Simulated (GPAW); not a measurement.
# AlAs: optical spectrum from first principles

Wanted: where AlAs starts to absorb, how strongly, and its refractive index.

Method: DFT, LDA, plane-wave PAW (GPAW data sets), scalar-relativistic, RPA, optical limit, in GPAW 26.7.0.

### 1. Starting point

It takes space group F-43m (No. 216, cubic). The conventional cell has a = 5.661 Å, b = 5.661 Å, c = 5.661 Å, α = 90.00°, β = 90.00°, γ = 90.00°. As has 4 Al at 2.45 Å nearest. Nearest to Al lie 4 As at 2.45 Å. Farther neighbours are not listed.

As a file:

```cif
data_structure
_symmetry_space_group_name_H-M 'P 1'
_symmetry_Int_Tables_number 1
_cell_length_a 4.0028
_cell_length_b 4.0028
_cell_length_c 4.0028
_cell_angle_alpha 60.000
_cell_angle_beta 60.000
_cell_angle_gamma 60.000
_cell_volume 45.35
loop_
_atom_site_label
_atom_site_type_symbol
_atom_site_fract_x
_atom_site_fract_y
_atom_site_fract_z
_atom_site_occupancy
As1 As 0.75000 0.75000 0.75000 1
Al2 Al 0.00000 0.00000 0.00000 1
```

### 2. Bands for the response

The response needs many more empty bands than the density does.

This step: DFT, LDA, plane-wave PAW (GPAW data sets), scalar-relativistic, bands at fixed density (GPAW 26.7.0).

nscf.py

```python
from ase.dft.bandgap import bandgap
from gpaw import GPAW, FermiDirac

calc = GPAW('gs.gpw').fixed_density(kpts={'size': (11, 11, 11), 'gamma': True}, nbands=45, convergence={'bands': 39},
                                    occupations=FermiDirac(0.001), txt='nscf.txt')
print('gap (eV)', bandgap(calc, output=None)[0])
print('direct gap (eV)', bandgap(calc, direct=True, output=None)[0])
print('top band over the Fermi level (eV)', min(calc.get_eigenvalues(kpt=k)[38] for k in range(len(calc.get_ibz_k_points()))) - calc.get_fermi_level())
calc.write('full.gpw', mode='all')
```

Run with:

```sh
> OMP_NUM_THREADS=1 python nscf.py
```

Numbers of over 12 decimals in the logs are rounded to 6 here.

What it wrote:

```text
Diagonalizing LCAO Hamiltonian
Converting LCAO to pw mode
convergence criteria:
- Maximum integral of absolute [eigenst]ate change: 4e-08 eV^2 / valence electron
maximum number of iterations: 150

SCF iterations
|iter     |      energy | eigst |  dens |
|iter:   1||             | +4.07 |       |
|iter:   2||             | +2.72 |       |
|iter:   3||             | +1.71 |       |
|iter:   4||             | +0.66 |       |
|iter:   5||             | -0.35 |       |
|iter:   6||             | -1.31 |       |
|iter:   7||             | -2.24 |       |
|iter:   8||             | -3.03 |       |
|iter:   9||             | -3.84 |       |
|iter:  10||             | -4.51 |       |
|iter:  11||             | -5.15 |       |
|iter:  12||             | -5.55 |       |
|iter:  13||             | -6.07 |       |
|iter:  14||             | -6.37 |       |
|iter:  15||             | -6.84 |       |
|iter:  16||             | -7.12 |       |
|iter:  17||             | -7.56c|       |
SCF steps: 17
  __  _  _
 | _ |_)|_||  |
 |__||  | ||/\| - 26.7.0

Versions:
  Python: 3.12.14
  ASE:    3.29.0
  Numpy:  2.5.5
  Scipy:  1.18.1
  Libxc:  7.0.0

Input parameters:
  mode=PW(ecut=500.0),
  convergence={'bands': 39},
  gpts=array([21, 21, 21]),
  kpts=MonkhorstPack(size=(11, 11, 11), gamma=True),
  maxiter=150,
  nbands=45,
  occupations=Occupations(name='fermi-dirac', width=0.001, fixmagmom=False),
  parallel={},
  xc=XC(name='LDA')

--- standard output ---
gap (eV) 1.387249
direct gap (eV) 1.868912
top band over the Fermi level (eV) 38.930091
```

Elapsed: 2.4 min, on 1 thread of Arm Neoverse N1, shared host; peak memory 0.19 GiB.

This step gave:

* gap on the k-mesh: 1.387 eV
* direct gap on the mesh: 1.869 eV

### 3. Dielectric function, RPA

Transitions between filled and empty bands, summed over the zone, give the optical response, so mesh, band count and broadening shape it.

The induced potential is part of this response.

This step: DFT, LDA, plane-wave PAW (GPAW data sets), scalar-relativistic, RPA, optical limit (GPAW 26.7.0).

df.py

```python
from gpaw.response.df import DielectricFunction

df = DielectricFunction('full.gpw', frequencies={'type': 'nonlinear', 'domega0': 0.03, 'omega2': 8},
                        ecut=50,
                        eta=0.15,
                        nbands=39,
                        txt='df.txt')
for direction in ['x']:
    df.get_dielectric_function(xc='RPA', direction=direction, filename=f'df_{direction}.csv')
```

Run with:

```sh
> OMP_NUM_THREADS=1 python df.py
```

What it wrote:

```text
Using integrator: PointIntegrator
NonLinearFrequencyDescriptor(from 0.000 to 55.685 eV, 479 points)
Nonperiodic BCs:  [False False False]
Using integrator: PointIntegrator
NonLinearFrequencyDescriptor(from 0.000 to 55.685 eV, 479 points)
Nonperiodic BCs:  [False False False]

Calculating chi0 body with:
    Ground state adapter containing:
    Number of spins: 1
    Number of kpoints: 1331
    Number of irreducible kpoints: 56
    Number of completely occupied states: 4
    Number of partially occupied states: 4

    Linear response parametrization:
    q_c: [0.0, 0.0, 0.0]
    Number of frequency points: 479
    Planewave cutoff: 50.0
    Number of bands: 39
    Number of planewaves: 27
    Broadening (eta): 0.15

Integrating chi0 body.

Symmetries of q_c:
    Direct symmetries (Uq -> q): 24
    Indirect symmetries (TUq -> q): 24
In total 48 allowed symmetries.

56 groups of equivalent kpoints. 95.792637% reduction.

Integral kind: spectral function

Calculating chi0 optical extensions with:
    Ground state adapter containing:
    Number of spins: 1
    Number of kpoints: 1331
    Number of irreducible kpoints: 56
    Number of completely occupied states: 4
    Number of partially occupied states: 4

    Linear response parametrization:
    Number of frequency points: 479
    Planewave cutoff: 50.0
    Number of bands: 39
    Number of planewaves: 27
    Broadening (eta): 0.15
Integrating chi0 head and wings.

Symmetries of q_c:
    Direct symmetries (Uq -> q): 24
    Indirect symmetries (TUq -> q): 24
In total 48 allowed symmetries.

56 groups of equivalent kpoints. 95.792637% reduction.

Integral kind: spectral function wings
```

Elapsed: 11 s, on 1 thread; peak memory 0.21 GiB.

This step gave:

* electronic dielectric constant ε∞, mean over x, y and z (by symmetry where fewer were run): 9.238
* main peak of Im epsilon, first axis: 4.172 eV

Some rows of df_x.csv (energy; Re and Im without local fields; Re and Im with them):

```text
0.000000, 10.306879, -0.000000, 9.237764, -0.000000
0.429336, 10.413584, 0.076405, 9.331807, 0.067391
0.878195, 10.777928, 0.174961, 9.653659, 0.154959
1.347938, 11.549963, 0.350840, 10.340611, 0.315064
1.840057, 12.832187, 1.249958, 11.462006, 1.192868
2.356191, 15.590612, 1.921426, 13.879133, 1.756249
2.898142, 17.143926, 8.795665, 15.053725, 8.045446
3.467895, 16.909916, 13.336796, 14.131559, 11.496926
4.067647, 10.690163, 27.068465, 10.459300, 21.424259
4.699832, -0.362201, 15.859062, 0.202534, 13.059438
5.367152, -5.818381, 13.556890, -3.799991, 11.849499
6.072622, -4.191124, 7.055908, -3.195575, 5.888997
6.819608, -3.813126, 5.147058, -2.655389, 4.639596
7.611886, -3.476024, 3.551632, -2.531947, 3.319314
8.453705, -2.582550, 2.101456, -2.022124, 2.073296
9.349861, -2.258717, 1.323731, -1.947427, 1.553929
10.305790, -1.736204, 0.858992, -1.554965, 1.091412
11.327680, -1.249336, 0.581124, -1.175593, 0.777979
12.422601, -0.739535, 0.395382, -0.675455, 0.470986
13.598673, -0.327414, 0.348789, -0.246267, 0.337654
```

Values under the direct gap are tails of Lorentzian lines. Im ε, E ∥ x against photon energy; read off at these points:

photon energy (eV), Im ε, E ∥ x and a bar:
```
     0.00        0.0 
     0.50        0.1 
     1.00        0.2 
     1.50        0.4 #
     2.00        1.1 #
     2.50        3.1 ####
     3.00        8.3 ###########
     3.50       11.6 ###############
     4.00       19.2 #########################
     4.16       23.5 ##############################
     4.50       14.1 ##################
     5.00       13.6 #################
     5.50       10.6 ##############
     6.00        5.8 #######
     6.50        5.0 ######
     7.00        4.8 ######
     7.50        3.3 ####
     8.00        2.8 ####
     8.50        2.1 ###
     9.00        2.1 ###
     9.50        1.4 ##
    10.00        1.7 ##
    10.50        1.1 #
    11.00        1.0 #
    11.50        0.6 #
    12.00        0.6 #
    12.50        0.4 #
    13.00        0.4 #
    13.50        0.3
```

Re ε, E ∥ x against photon energy:

| photon energy (eV) | Re ε, E ∥ x |
| --- | --- |
| 0.0 | 9.24 |
| 0.5 | 9.37 |
| 1.0 | 9.79 |
| 1.5 | 10.7 |
| 2.0 | 11.6 |
| 2.5 | 14.8 |
| 3.0 | 13.5 |
| 3.5 | 14.0 |
| 4.0 | 11.8 |
| 4.5 | -2.12 |
| 5.0 | -2.36 |
| 5.5 | -5.81 |
| 6.0 | -3.56 |
| 6.5 | -3.82 |
| 7.0 | -3.10 |
| 7.5 | -2.75 |
| 8.0 | -3.01 |
| 8.5 | -1.99 |
| 9.0 | -1.82 |
| 9.5 | -1.63 |
| 10.0 | -1.66 |
| 10.5 | -1.36 |
| 11.0 | -1.09 |
| 11.5 | -1.00 |
| 12.0 | -0.790 |
| 12.5 | -0.624 |
| 13.0 | -0.478 |
| 13.5 | -0.288 |

Values under the direct gap are tails of Lorentzian lines. Loss function −Im 1/ε at q → 0, E ∥ x against energy loss; read off at these points:

energy loss (eV), loss function −Im 1/ε at q → 0, E ∥ x and a bar:
```
      0.0       0.00 
      0.5       0.00 
      1.0       0.00 
      1.5       0.00 
      2.0       0.01 
      2.5       0.01 
      3.0       0.03 #
      3.5       0.04 #
      4.0       0.04 #
      4.5       0.07 #
      5.0       0.07 #
      5.5       0.07 #
      6.0       0.12 ##
      6.5       0.13 ##
      7.0       0.15 ###
      7.5       0.18 ###
      8.0       0.17 ###
      8.5       0.25 ####
      9.0       0.27 #####
      9.5       0.30 #####
     10.0       0.30 #####
     10.5       0.36 ######
     11.0       0.45 ########
     11.5       0.44 ########
     12.0       0.62 ###########
     12.5       0.76 #############
     13.0       1.04 ##################
     13.5       1.72 ##############################
```

Values under the direct gap are tails of Lorentzian lines. Im ε, E ∥ x against photon energy; read off at these points:

| photon energy (eV) | without local fields | with local fields |
| --- | --- | --- |
| 0.00 | 0 | 0 |
| 0.50 | 0.0901 | 0.0795 |
| 1.00 | 0.209 | 0.186 |
| 1.50 | 0.462 | 0.419 |
| 2.00 | 1.16 | 1.09 |
| 2.50 | 3.39 | 3.14 |
| 3.00 | 9.06 | 8.34 |
| 3.50 | 13.5 | 11.6 |
| 4.00 | 24.5 | 19.2 |
| 4.16 | 28.3 | 23.5 |
| 4.50 | 16.2 | 14.1 |
| 5.00 | 15.6 | 13.6 |
| 5.50 | 11.2 | 10.6 |
| 6.00 | 6.82 | 5.82 |
| 6.50 | 5.25 | 5.01 |
| 7.00 | 4.95 | 4.78 |
| 7.50 | 3.49 | 3.31 |
| 8.00 | 2.52 | 2.82 |
| 8.50 | 2.10 | 2.09 |
| 9.00 | 1.96 | 2.14 |
| 9.50 | 1.31 | 1.42 |
| 10.00 | 1.28 | 1.68 |
| 10.50 | 0.858 | 1.07 |
| 11.00 | 0.818 | 0.989 |
| 11.50 | 0.504 | 0.614 |
| 12.00 | 0.527 | 0.626 |
| 12.50 | 0.388 | 0.447 |
| 13.00 | 0.369 | 0.420 |
| 13.50 | 0.332 | 0.332 |

The reflectivity at normal incidence, E ∥ x has structure finer than the step of the table below, so its rows give means over 0.5 eV, whole bins alone (the curve runs from 0 to 14.0 eV). Peaks (eV: height): 4.33: 54.9, 5.61: 59.0, 8.09: 55.9, 9.35: 54.0, 10.31: 55.5, 11.48: 58.0, 12.42: 54.0.

Reflectivity at normal incidence, E ∥ x against photon energy; means over each step:

| photon energy (eV) | reflectivity at normal incidence, E ∥ x (%) |
| --- | --- |
| 0.5 | 25.8 |
| 1.0 | 26.6 |
| 1.5 | 28.3 |
| 2.0 | 30.4 |
| 2.5 | 34.8 |
| 3.0 | 37.5 |
| 3.5 | 41.3 |
| 4.0 | 48.7 |
| 4.5 | 50.9 |
| 5.0 | 50.2 |
| 5.5 | 55.9 |
| 6.0 | 51.5 |
| 6.5 | 51.1 |
| 7.0 | 49.4 |
| 7.5 | 50.0 |
| 8.0 | 53.6 |
| 8.5 | 49.6 |
| 9.0 | 47.4 |
| 9.5 | 49.8 |
| 10.0 | 48.4 |
| 10.5 | 53.4 |
| 11.0 | 49.5 |
| 11.5 | 55.1 |
| 12.0 | 50.3 |
| 12.5 | 51.9 |
| 13.0 | 48.7 |
| 13.5 | 43.8 |

Optical constants at common wavelengths, from n + ik = √ε:

| wavelength (nm) | n | k | R (%) | 1/α |
| --- | --- | --- | --- | --- |
| 800 | 3.29 | 0.071 | 28.5 | 892 nm |
| 633 | 3.39 | 0.170 | 29.7 | 296 nm |
| 450 | 4.03 | 0.660 | 37.3 | 54 nm |
| 405 | 3.76 | 1.052 | 36.7 | 31 nm |
| 365 | 4.10 | 1.336 | 41.0 | 22 nm |
| 308 | 4.16 | 2.404 | 48.6 | 10 nm |
| 248 | 2.39 | 2.841 | 51.1 | 6.9 nm |

Below the direct gap, k and the depth come from the tails of the Lorentzian lines, not from transitions.

Rows near the edge hang on the gap, which this functional as a rule makes too small, and phonon-assisted absorption is left out.

### 4. Outcome

```json
{
  "electronic dielectric constant ε∞, mean over x, y and z (by symmetry where fewer were run) (RPA)": "9.24",
  "main peak of Im epsilon, first axis": "4.17 eV"
}
```

In words: At this level (LDA, RPA) AlAs has ε∞ = 9.24 and n = 3.10 at 1550 nm, and Im ε peaks at 4.2 eV. On the mesh the gap is 1.39 eV and the least direct gap 1.87 eV, so on this mesh the band edges lie at different points. Local fields change the static value along x from 10.31 to 9.24 (-10 %). Distinct maxima of Im ε, read by a parabola through the highest points, lie at 2.97 eV (8.4), 4.17 eV (24) and 4.89 eV (14). Excitons and phonon-assisted transitions are missing; LDA gaps are as a rule too small, which pulls the onset down and ε∞ up. The sum runs over mesh points, so small or evenly spaced maxima can still be ripples of the mesh.

[Machine, clock and banner lines and Python warnings are left out of the logs.]

[Logs are printed without paths, hosts, clocks, repeated set-up lines and the standing remarks that a program may print on its own settings, such as how far it seeks lower states.]

[Hosts, paths, dates, database ids (printed as entryN), source tags and the programs' standing remarks are cut or masked in the printed files.]
